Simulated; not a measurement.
# Charge state −1 of V_N in AlN (F-43m)

One charge state (−1) of a vacancy in AlN (F-43m), run in a cell of 54 host atoms with 1 N taken out.

Program: an electronic-structure code. Level of theory: plane-wave PAW DFT, r2SCAN; relaxation and single points of a defect supercell at fixed charge in a uniform background. Results are calculated unless marked as measured.

## Step 1: Starting point

The cell holds 53 atoms: 27 Al and 26 N. Cell: a = 9.547 Å, b = 9.547 Å, c = 9.547 Å, α = 60.0°, β = 60.0°, γ = 60.0°. It derives from AlN (space group F-43m). Nearest the centre at fractional (0.417, 0.417, 0.417): Al28 at 1.95 Å, Al32 at 1.95 Å, Al44 at 1.95 Å, Al27 at 1.95 Å, N31 at 3.18 Å, N12 at 3.18 Å, N10 at 3.18 Å, N16 at 3.18 Å. The cell carries charge −1.

As a file:

```xyz
53
Lattice="0.0000 6.7508 6.7508 6.7508 0.0000 6.7508 6.7508 6.7508 0.0000" Properties=species:S:1:pos:R:3 pbc="T T T"
Al    0.0000    0.0000    0.0000
N     1.1251    1.1251    1.1251
Al    2.2503    2.2503    0.0000
N     3.3754    3.3754    1.1251
Al    4.5005    4.5005    0.0000
N     5.6257    5.6257    1.1251
Al    2.2503    0.0000    2.2503
N     3.3754    1.1251    3.3754
Al    4.5005    2.2503    2.2503
N     5.6257    3.3754    3.3754
Al    6.7508    4.5005    2.2503
N     7.8760    5.6257    3.3754
Al    4.5005    0.0000    4.5005
N     5.6257    1.1251    5.6257
Al    6.7508    2.2503    4.5005
N     7.8760    3.3754    5.6257
Al    9.0011    4.5005    4.5005
N    10.1262    5.6257    5.6257
Al    0.0000    2.2503    2.2503
N     1.1251    3.3754    3.3754
Al    2.2503    4.5005    2.2503
N     3.3754    5.6257    3.3754
Al    4.5005    6.7508    2.2503
N     5.6257    7.8760    3.3754
Al    2.2503    2.2503    4.5005
N     3.3754    3.3754    5.6257
Al    4.5005    4.5005    4.5005
Al    6.7508    6.7508    4.5005
N     7.8760    7.8760    5.6257
Al    4.5005    2.2503    6.7508
N     5.6257    3.3754    7.8760
Al    6.7508    4.5005    6.7508
N     7.8760    5.6257    7.8760
Al    9.0011    6.7508    6.7508
N    10.1262    7.8760    7.8760
Al    0.0000    4.5005    4.5005
N     1.1251    5.6257    5.6257
Al    2.2503    6.7508    4.5005
N     3.3754    7.8760    5.6257
Al    4.5005    9.0011    4.5005
N     5.6257   10.1262    5.6257
Al    2.2503    4.5005    6.7508
N     3.3754    5.6257    7.8760
Al    4.5005    6.7508    6.7508
N     5.6257    7.8760    7.8760
Al    6.7508    9.0011    6.7508
N     7.8760   10.1262    7.8760
Al    4.5005    4.5005    9.0011
N     5.6257    5.6257   10.1262
Al    6.7508    6.7508    9.0011
N     7.8760    7.8760   10.1262
Al    9.0011    9.0011    9.0011
N    10.1262   10.1262   10.1262
```

Screening for the image-charge correction: ε∞ = 4.64, ε0 = 8.51, computed on the host (DFPT, PBEsol, on the r2SCAN cell), and a cell off the functional's own equilibrium shifts the ionic part.

The relaxed host is scaled by +3.0 % along all axes; the dielectric constants are those of the unstrained host.

The cell's shortest repeat is 9.5 Å.

## Step 2: Relaxing the atoms, r2SCAN

Each atom starts 0.05 Å or so off its site in a random direction: a symmetric start keeps its symmetry, and would miss off-centre moves and Jahn–Teller distortions. Forces are taken at one point at (¼, ¼, ¼). The cell holds 1 electron more than the neutral one, with a uniform background that keeps it neutral on the whole.

Contents of qm1.relax/input.yaml:

```yaml
crystal:
  lattice:
    - [0.0, 2.25027185, 2.25027185]
    - [2.25027185, 0.0, 2.25027185]
    - [2.25027185, 2.25027185, 0.0]
  atoms:
    - { symbol: Al, position: [0.0, 0.0, 0.0] }
    - { symbol: "N", position: [0.25, 0.25, 0.25] }
  supercell: [3, 3, 3]
  defects: [{ vacancy: 27 }]
total_charge: -1
basis:
  ecutwfc: 500
  xc_grid: 2
hamiltonian:
  xc: r2scan
  pseudopotentials: { kind: paw, paw: { folder: soft_1 } }
kpoints:
  mp_grid: { grid: [1, 1, 1], shift: [0.25, 0.25, 0.25] }
scf:
  occupations: { method: fixed }
  max_iter: 60
output:
  forces: true
  charged_corrections: { epsilon: 4.64, static_epsilon: 8.51 }
relax:
  f_tol: 0.02
  max_steps: 80
  random_displacement: { amplitude: 0.05, seed: 7395 }
checkpoint:
  write: "../qm1.relax.run"
  compress: false
  write_wavefunctions: true
  write_every: 100000
```

Launch:

```
$ dft run input.yaml --threads 4 --pin off --max-ram 7536MiB --backend cpu --events-out ev --progress --plain --runs-dir out
```

Numbers of over 12 decimals in the logs are rounded to 6 here.

Output:

```text
[... repeated set-up lines and file paths are left out, and long positions are rounded to six places ...]
Engine: dft, aarch64-unknown-linux-gnu
Pseudopotentials: kind: paw
Pseudopotential: Al, paw, valence charge 3, recommended cutoff 500 eV (meta_gga), soft_1/Al.paw
Pseudopotential: N, paw, valence charge 5, recommended cutoff 500 eV (meta_gga), soft_1/N.paw
Functional definition: r2SCAN
  parameter k0 = 0.174
  parameter k1 = 0.065
  parameter a1 = 4.9479
  exchange = r2scan_x(k0 = k0, k1 = k1, a1 = a1)
  correlation = r2scan_c
Crystal: 53 atoms, lattice volume = 615.317 Å³
Basis set: ecut = 500 eV, 15593 PW (Γ), exchange–correlation on 144×144×144 points (8 copies of the dense FFT grid, shifted against one another)
Bands: 159, of which v1, the nominal top of the filled ones, is band 106 counted from 1 (105 counted from 0)
Symmetry: 1 space group operations
k-points: 1
Non-local potential: Al, projectors of the file, l = 0: 2, l = 1: 2, l = 2: 1
Non-local potential: N, projectors of the file, l = 0: 2, l = 1: 2, l = 2: 1
PAW form: soft (Blöchl's): semilocal exchange-correlation on the pseudo side does not see the compensation charge
PAW frozen core: Al, regenerated for the run's functional (the file was generated under x = pbe(κ = 0.804, μ = 0.219515), c = pbe(β = 0.066725))
PAW frozen core: N, regenerated for the run's functional (the file was generated under x = pbe(κ = 0.804, μ = 0.219515), c = pbe(β = 0.066725))
PAW one-centre angular grid: Al, 302 points (default); XC on 160 Gauss nodes
PAW one-centre angular grid: N, 302 points (default); XC on 160 Gauss nodes
Initial density: superposition of atomic densities (chi_scale 0.1, normalization cell, long waves kept (reshape's long-wave potential 0.17 eV rms))
Initial wavefunctions: pseudopotential atomic-orbital guess
Functional: x = r2scan, c = r2scan; τ floored in thin density (d = 2e-4 eV/Å³)
SCF iter   1: F=—  HF=-24682.318411 eV  |F-HF|=—  |Δ(HF+E_count)|=         —  Δρ=1.14e-1  dr2=1.05e2  dr2_τ=1.17e1  ethr=3.10e-3  ⟨swp⟩=5.0  Hψ=509  notcnv=0  defer=50
preconditioner: auto → Resta (q_TF=auto, 2.284 Å⁻¹)  ε∞=3.4  [insulator: Δε(μ)=0.429 eV  Ē_g=14.152 eV  n_scr=136 (ndim 8)  ℏωp=21.8 eV  f_vac=0.000  ε∞_Penn≈3.4]
SCF iter   2: F=—  HF=-24658.546757 eV  |F-HF|=—  |Δ(HF+E_count)|=    2.38e1  Δρ=4.40e-2  dr2=8.08e0  dr2_τ=2.52e0  ethr=3.10e-3  ⟨swp⟩=4.0  Hψ=348  notcnv=0  defer=49
SCF iter   3: F=—  HF=-24660.701020 eV  |F-HF|=—  |Δ(HF+E_count)|=    2.15e0  Δρ=2.26e-2  dr2=2.16e0  dr2_τ=1.04e-1  ethr=3.10e-3  ⟨swp⟩=2.0  Hψ=172  notcnv=0  defer=48
SCF iter   4: F=—  HF=-24660.945713 eV  |F-HF|=—  |Δ(HF+E_count)|=   2.45e-1  Δρ=2.82e-3  dr2=5.98e-2  dr2_τ=7.65e-3  ethr=1.02e-3  ⟨swp⟩=3.0  Hψ=221  notcnv=0  defer=49
SCF iter   5: F=—  HF=-24660.942487 eV  |F-HF|=—  |Δ(HF+E_count)|=   3.23e-3  Δρ=1.10e-3  dr2=7.27e-3  dr2_τ=1.12e-3  ethr=2.82e-5  ⟨swp⟩=3.0  Hψ=211  notcnv=0  defer=51
SCF iter   6: F=—  HF=-24660.942270 eV  |F-HF|=—  |Δ(HF+E_count)|=   2.17e-4  Δρ=3.10e-4  dr2=5.55e-4  dr2_τ=5.51e-5  ethr=3.43e-6  ⟨swp⟩=3.0  Hψ=260  notcnv=0  defer=51
SCF iter   7: F=—  HF=-24660.942561 eV  |F-HF|=—  |Δ(HF+E_count)|=   2.91e-4  Δρ=1.14e-4  dr2=1.03e-4  dr2_τ=7.86e-6  ethr=2.62e-7  ⟨swp⟩=2.0  Hψ=194  notcnv=0  defer=51
SCF iter   8: F=—  HF=-24660.942571 eV  |F-HF|=—  |Δ(HF+E_count)|=   9.48e-6  Δρ=3.75e-5  dr2=1.17e-5  dr2_τ=1.10e-6  ethr=4.84e-8  ⟨swp⟩=2.0  Hψ=194  notcnv=0  defer=51
SCF iter   9: F=-24660.942571 eV  HF=-24660.942571 eV  |F-HF|=3.43e-8  |Δ(HF+E_count)|=   7.84e-7  Δρ=1.00e-5  dr2=6.99e-7  dr2_τ=6.92e-8  ethr=4.72e-9  ⟨swp⟩=4.0  Hψ=377  notcnv=0
SCF 1 converged in 9 iterations: F = -24660.942571 eV  dr2 = 6.99e-7
  greatest PAW one-centre occupation: 0.799 electrons in one spin orbital (limit 2), on the N atom at site 44 (counted from 0), in its partial waves of l = 0
relax step   1: F+E_penalty+E_count = -24660.94257128 eV  Δ(F+E_penalty+E_count) = +0.000e0 eV  max|allowed force component| = 1.531e0 eV/Å  Δτ_max = 0.0000 Å  (9 SCF iters, dr2 threshold 1.00e-5 eV, accepted)
[... the SCF cycles and remarks between the steps are left out from here to the last step ...]
relax step   2: F+E_penalty+E_count = -24661.88419917 eV  Δ(F+E_penalty+E_count) = -9.416e-1 eV  max|allowed force component| = 8.477e-1 eV/Å  Δτ_max = 0.1198 Å  (6 SCF iters, dr2 threshold 1.00e-4 eV, accepted)
relax step   3: F+E_penalty+E_count = -24662.24164615 eV  Δ(F+E_penalty+E_count) = -3.574e-1 eV  max|allowed force component| = 3.640e-1 eV/Å  Δτ_max = 0.0614 Å  (6 SCF iters, dr2 threshold 4.49e-5 eV, accepted)
relax step   4: F+E_penalty+E_count = -24662.39906528 eV  Δ(F+E_penalty+E_count) = -1.574e-1 eV  max|allowed force component| = 5.664e-1 eV/Å  Δτ_max = 0.1052 Å  (6 SCF iters, dr2 threshold 2.44e-5 eV, accepted)
relax step   5: F+E_penalty+E_count = -24662.45461001 eV  Δ(F+E_penalty+E_count) = -5.554e-2 eV  max|allowed force component| = 3.712e-1 eV/Å  Δτ_max = 0.0837 Å  (5 SCF iters, dr2 threshold 5.91e-5 eV, accepted)
relax step   6: F+E_penalty+E_count = -24662.48288221 eV  Δ(F+E_penalty+E_count) = -2.827e-2 eV  max|allowed force component| = 2.939e-1 eV/Å  Δτ_max = 0.0638 Å  (5 SCF iters, dr2 threshold 5.92e-5 eV, accepted)
relax step   7: F+E_penalty+E_count = -24662.50120815 eV  Δ(F+E_penalty+E_count) = -1.833e-2 eV  max|allowed force component| = 5.564e-2 eV/Å  Δτ_max = 0.0261 Å  (4 SCF iters, dr2 threshold 3.71e-5 eV, accepted)
SCF iter   1: F=—  HF=-24662.502467 eV  |F-HF|=—  |Δ(HF+E_count)|=         —  Δρ=2.62e-4  dr2=5.43e-4  dr2_τ=1.59e-3  ethr=1.76e-6  ⟨swp⟩=4.0  Hψ=317  notcnv=0  defer=51
SCF iter   2: F=—  HF=-24662.502418 eV  |F-HF|=—  |Δ(HF+E_count)|=   4.88e-5  Δρ=1.40e-4  dr2=1.33e-4  dr2_τ=3.38e-6  ethr=2.56e-7  ⟨swp⟩=3.0  Hψ=263  notcnv=0  defer=51
SCF iter   3: F=—  HF=-24662.502404 eV  |F-HF|=—  |Δ(HF+E_count)|=   1.43e-5  Δρ=4.69e-5  dr2=1.21e-5  dr2_τ=2.24e-6  ethr=6.28e-8  ⟨swp⟩=2.0  Hψ=193  notcnv=0  defer=46
SCF iter   4: F=—  HF=-24662.502158 eV  |F-HF|=—  |Δ(HF+E_count)|=   2.45e-4  Δρ=1.35e-5  dr2=1.04e-6  dr2_τ=8.66e-8  ethr=5.69e-9  ⟨swp⟩=2.0  Hψ=218  notcnv=0  defer=46
SCF iter   5: F=—  HF=-24662.502159 eV  |F-HF|=—  |Δ(HF+E_count)|=   3.97e-7  Δρ=4.36e-6  dr2=1.22e-7  dr2_τ=1.28e-8  ethr=4.92e-10  ⟨swp⟩=2.0  Hψ=193  notcnv=0  defer=46
SCF iter   6: F=-24662.502159 eV  HF=-24662.502159 eV  |F-HF|=9.11e-9  |Δ(HF+E_count)|=   3.17e-8  Δρ=1.82e-6  dr2=1.96e-8  dr2_τ=3.17e-9  ethr=4.72e-11  ⟨swp⟩=3.0  Hψ=375  notcnv=0
SCF 8 converged in 6 iterations: F = -24662.502159 eV  dr2 = 1.96e-8
relax step   8: F+E_penalty+E_count = -24662.50215880 eV  Δ(F+E_penalty+E_count) = -9.507e-4 eV  max|allowed force component| = 1.606e-2 eV/Å  Δτ_max = 0.0044 Å  (6 SCF iters, accepted)
NSCF: frozen V_eff on 1 k-points
the band table was solved once a step of the walk had ended and its energy, with any forces and stress, was formed, with the checks that follow a solve (947 applications of the Hamiltonian). They found nothing against the state; [...]
iter 1 solved again at ethr=9.37e-12 eV; its pass at ethr=3.10e-3 eV (dr2=1.99e-8 eV) is discarded
SCF iter   1: F=—  HF=-24662.502159 eV  |F-HF|=—  |Δ(HF+E_count)|=         —  Δρ=1.81e-6  dr2=1.96e-8  dr2_τ=3.16e-9  ethr=9.37e-12  ⟨swp⟩=1.0  Hψ=442  notcnv=0
SCF iter   2: F=-24662.502159 eV  HF=-24662.502159 eV  |F-HF|=1.41e-9  |Δ(HF+E_count)|=   1.42e-9  Δρ=5.98e-7  dr2=2.29e-9  dr2_τ=5.43e-10  ethr=9.22e-12  ⟨swp⟩=3.0  Hψ=365  notcnv=0
SCF 9 converged in 2 iterations: F = -24662.502159 eV  dr2 = 2.29e-9
NSCF: frozen V_eff on 1 k-points
the band table was solved once a step of the walk had ended and its energy, with any forces and stress, was formed, with the checks that follow a solve (640 applications of the Hamiltonian). They found nothing against the state; [...]
SCF converged after 2 iterations
Free energy (F): -24662.502159 eV
Harris-Foulkes:  -24662.502159 eV  (|F-HF|=1.41e-9)
Internal energy: -24662.502159 eV  (E = F + TS)
E sigma→0 (E₀):  -24662.502159 eV
Fermi energy:    9.146889 eV
--- Per-component energies (eV) ---
  E_band       = 149.502490
  E_kinetic    = 4044.851440
  E_local      = -5910.814117  (includes V_loc(G=0)·N_el)
  E_nonlocal   = 1126.136480
  E_hartree    = 2208.684472
  E_xc         = -2514.825558
  E_vxc        = -3065.943586  (∫ρ·V_xc dr)
  E_paw        = -16190.023638  (= ΣΔE_a)
  E_vpaw       = -626.906254  (= ΣTr[D̂ρ^β])
  E_aug_tail   = 0.000119  (compensation charges beyond the density's cutoff)
  E_vtau       = 164.809428  (kinetic-family band-sum trace: ∫τ·v_τ [+ j·A + Jᵃ·Aᵃ] dr)
  E_ewald      = -7424.119752
  E_core_change = -2.391603  (= ΣΔE_core)
  E_smearing   = -0.000000  (= −TS)
  E_closure    = -0.000000  (closes the sum)
  E_deformation_potential = -15.560433  (in the stress; not in F)
  Σ components = -24662.502159   (vs F -24662.502159, Δ=0.00e0)
--- Forces (eV/Å), atoms counted from 1 ---
  atom   1  Al    -0.00366339    -0.00378282     0.00056141
  atom   2  N      0.00371357     0.00376312     0.00086396
  [... 9 atoms left out ...]
  atom  12  N     -0.00912993     0.00906808     0.00719710
  [... 13 atoms left out ...]
  atom  26  N      0.00564513     0.00155404    -0.00142277
  atom  27  Al     0.00728269     0.00116222     0.01543295
  atom  28  Al    -0.01201154    -0.01019653    -0.00862390
  atom  29  N      0.01191585     0.00846309     0.00831904
  [... 1 atom left out ...]
  atom  31  N      0.00615620    -0.00372866    -0.00245667
  atom  32  Al    -0.00635080    -0.00280047    -0.01137677
  atom  33  N     -0.00034110    -0.00035685    -0.00860586
  [... 10 atoms left out ...]
  atom  44  Al     0.00458671    -0.01244152    -0.01075313
  atom  45  N      0.00363534     0.00009863    -0.00406495
  [... 8 atoms left out ...]
  max |Σ_I F_I| component: 3.35e-2 eV/Å
--- Charged-cell corrections in eV (Makov–Payne, q = -1.000 e, ε = 8.510) ---
  F (periodic)     = -24662.502159  (uncorrected; the corrections below are reported, never added to it)
  E_corr1          = +0.287298  (monopole, q²α_M/2εL)
  F Makov-Payne    = -24662.214861  (F + E_corr1; no measured alignment; for a localised charge, not one spread in a band: unchecked)
  no potential alignment in this run, which stands beside a crystal: run the host's input off dft write-host-input, and read the two finished runs by dft place-levels (neither reads a slab, a wire or a sheet, whose cell leaves a vacuum)
--- Band table (eV) ---
  k-point 0: bands = ["-9.4310", "-8.7858", "-8.4742", "-8.4180", [... 151 left out ...] "16.1673", "16.4245", "16.6239", "16.6462"]
--- Relaxed structure (8 steps of the walk, 8 accepted, 0 SCFs on fresh bases) ---
  F+E_penalty+E_count = -24662.50215880 eV   max|allowed force component| = 1.606e-2 eV/Å
  atoms:
    - { symbol: Al, position: [-3.29205112504701e-5, -0.000350, -0.001706] }
    - { symbol: N, position: [0.084033, 0.083697, 0.081148] }
    [... 9 atoms left out ...]
    - { symbol: N, position: [0.077500, 0.421327, 0.752136] }
    [... 13 atoms left out ...]
    - { symbol: N, position: [0.414867, 0.414513, 0.088461] }
    - { symbol: Al, position: [0.322624, 0.322294, 0.353470] }
    - { symbol: Al, position: [0.325589, 0.325317, 0.658702] }
    - { symbol: N, position: [0.415727, 0.415392, 0.744205] }
    [... 1 atom left out ...]
    - { symbol: N, position: [0.414440, 0.754619, 0.075546] }
    - { symbol: Al, position: [0.359672, 0.662714, 0.323168] }
    - { symbol: N, position: [0.415438, 0.757454, 0.418899] }
    [... 10 atoms left out ...]
    - { symbol: Al, position: [0.663250, 0.359172, 0.323126] }
    - { symbol: N, position: [0.757788, 0.415084, 0.418887] }
    [... 8 atoms left out ...]
```

Run time: 63 s. Hardware: 4 threads of Arm Neoverse V1, shared host; peak memory 1.2 GiB; 4 min of CPU time.

Relaxation path:

| step | energy less that of the first step (eV) | largest force component (eV/Å) |
| --- | --- | --- |
| 1 | 0.0000 | 1.5313 |
| 2 | -0.9416 | 0.8477 |
| 3 | -1.2991 | 0.3640 |
| 4 | -1.4565 | 0.5664 |
| 5 | -1.5120 | 0.3712 |
| 6 | -1.5403 | 0.2939 |
| 7 | -1.5586 | 0.0556 |
| 8 | -1.5596 | 0.0161 |

The atoms that moved most (Å, from the sites as typed, ahead of the random displacement, the mean shift of all atoms taken out):

| atom | dx | dy | dz | length |
| --- | --- | --- | --- | --- |
| Al32 | -0.085 | 0.117 | 0.148 | 0.207 |
| Al44 | 0.115 | -0.084 | 0.149 | 0.206 |
| Al27 | 0.071 | 0.071 | -0.150 | 0.180 |
| Al28 | -0.098 | -0.098 | -0.109 | 0.177 |
| N33 | 0.075 | 0.014 | 0.039 | 0.086 |
| N45 | 0.014 | 0.075 | 0.039 | 0.086 |
| N10 | 0.012 | -0.060 | -0.036 | 0.071 |
| N22 | -0.059 | 0.012 | -0.036 | 0.071 |

The largest force component ends at 0.0161 eV/Å, within the tolerance of 0.02 eV/Å. The energy fell by 1.56 eV, counted from the randomly displaced start.

The atoms nearest to the centre after the run:

| atom | distance (Å) |
| --- | --- |
| Al28 | 1.895 |
| Al32 | 1.929 |
| Al44 | 1.933 |
| Al27 | 1.969 |
| N29 | 3.117 |
| N16 | 3.131 |
| N39 | 3.133 |
| N26 | 3.152 |

(Continued in part 2 of 2.)

[Logs are printed without paths, hosts, clocks, repeated set-up lines and the standing remarks that a program may print on its own settings, such as how far it seeks lower states.]

[Hosts, paths, dates, database ids (printed as entryN), source tags and the programs' standing remarks are cut or masked in the printed files.]

[A defect's name tells the site on which it was built; relaxed atoms can leave that site.]

[For some hosts the program warned that the k-mesh of the response run may be too coarse for force constants and the static dielectric constant; such warnings are not shown here.]
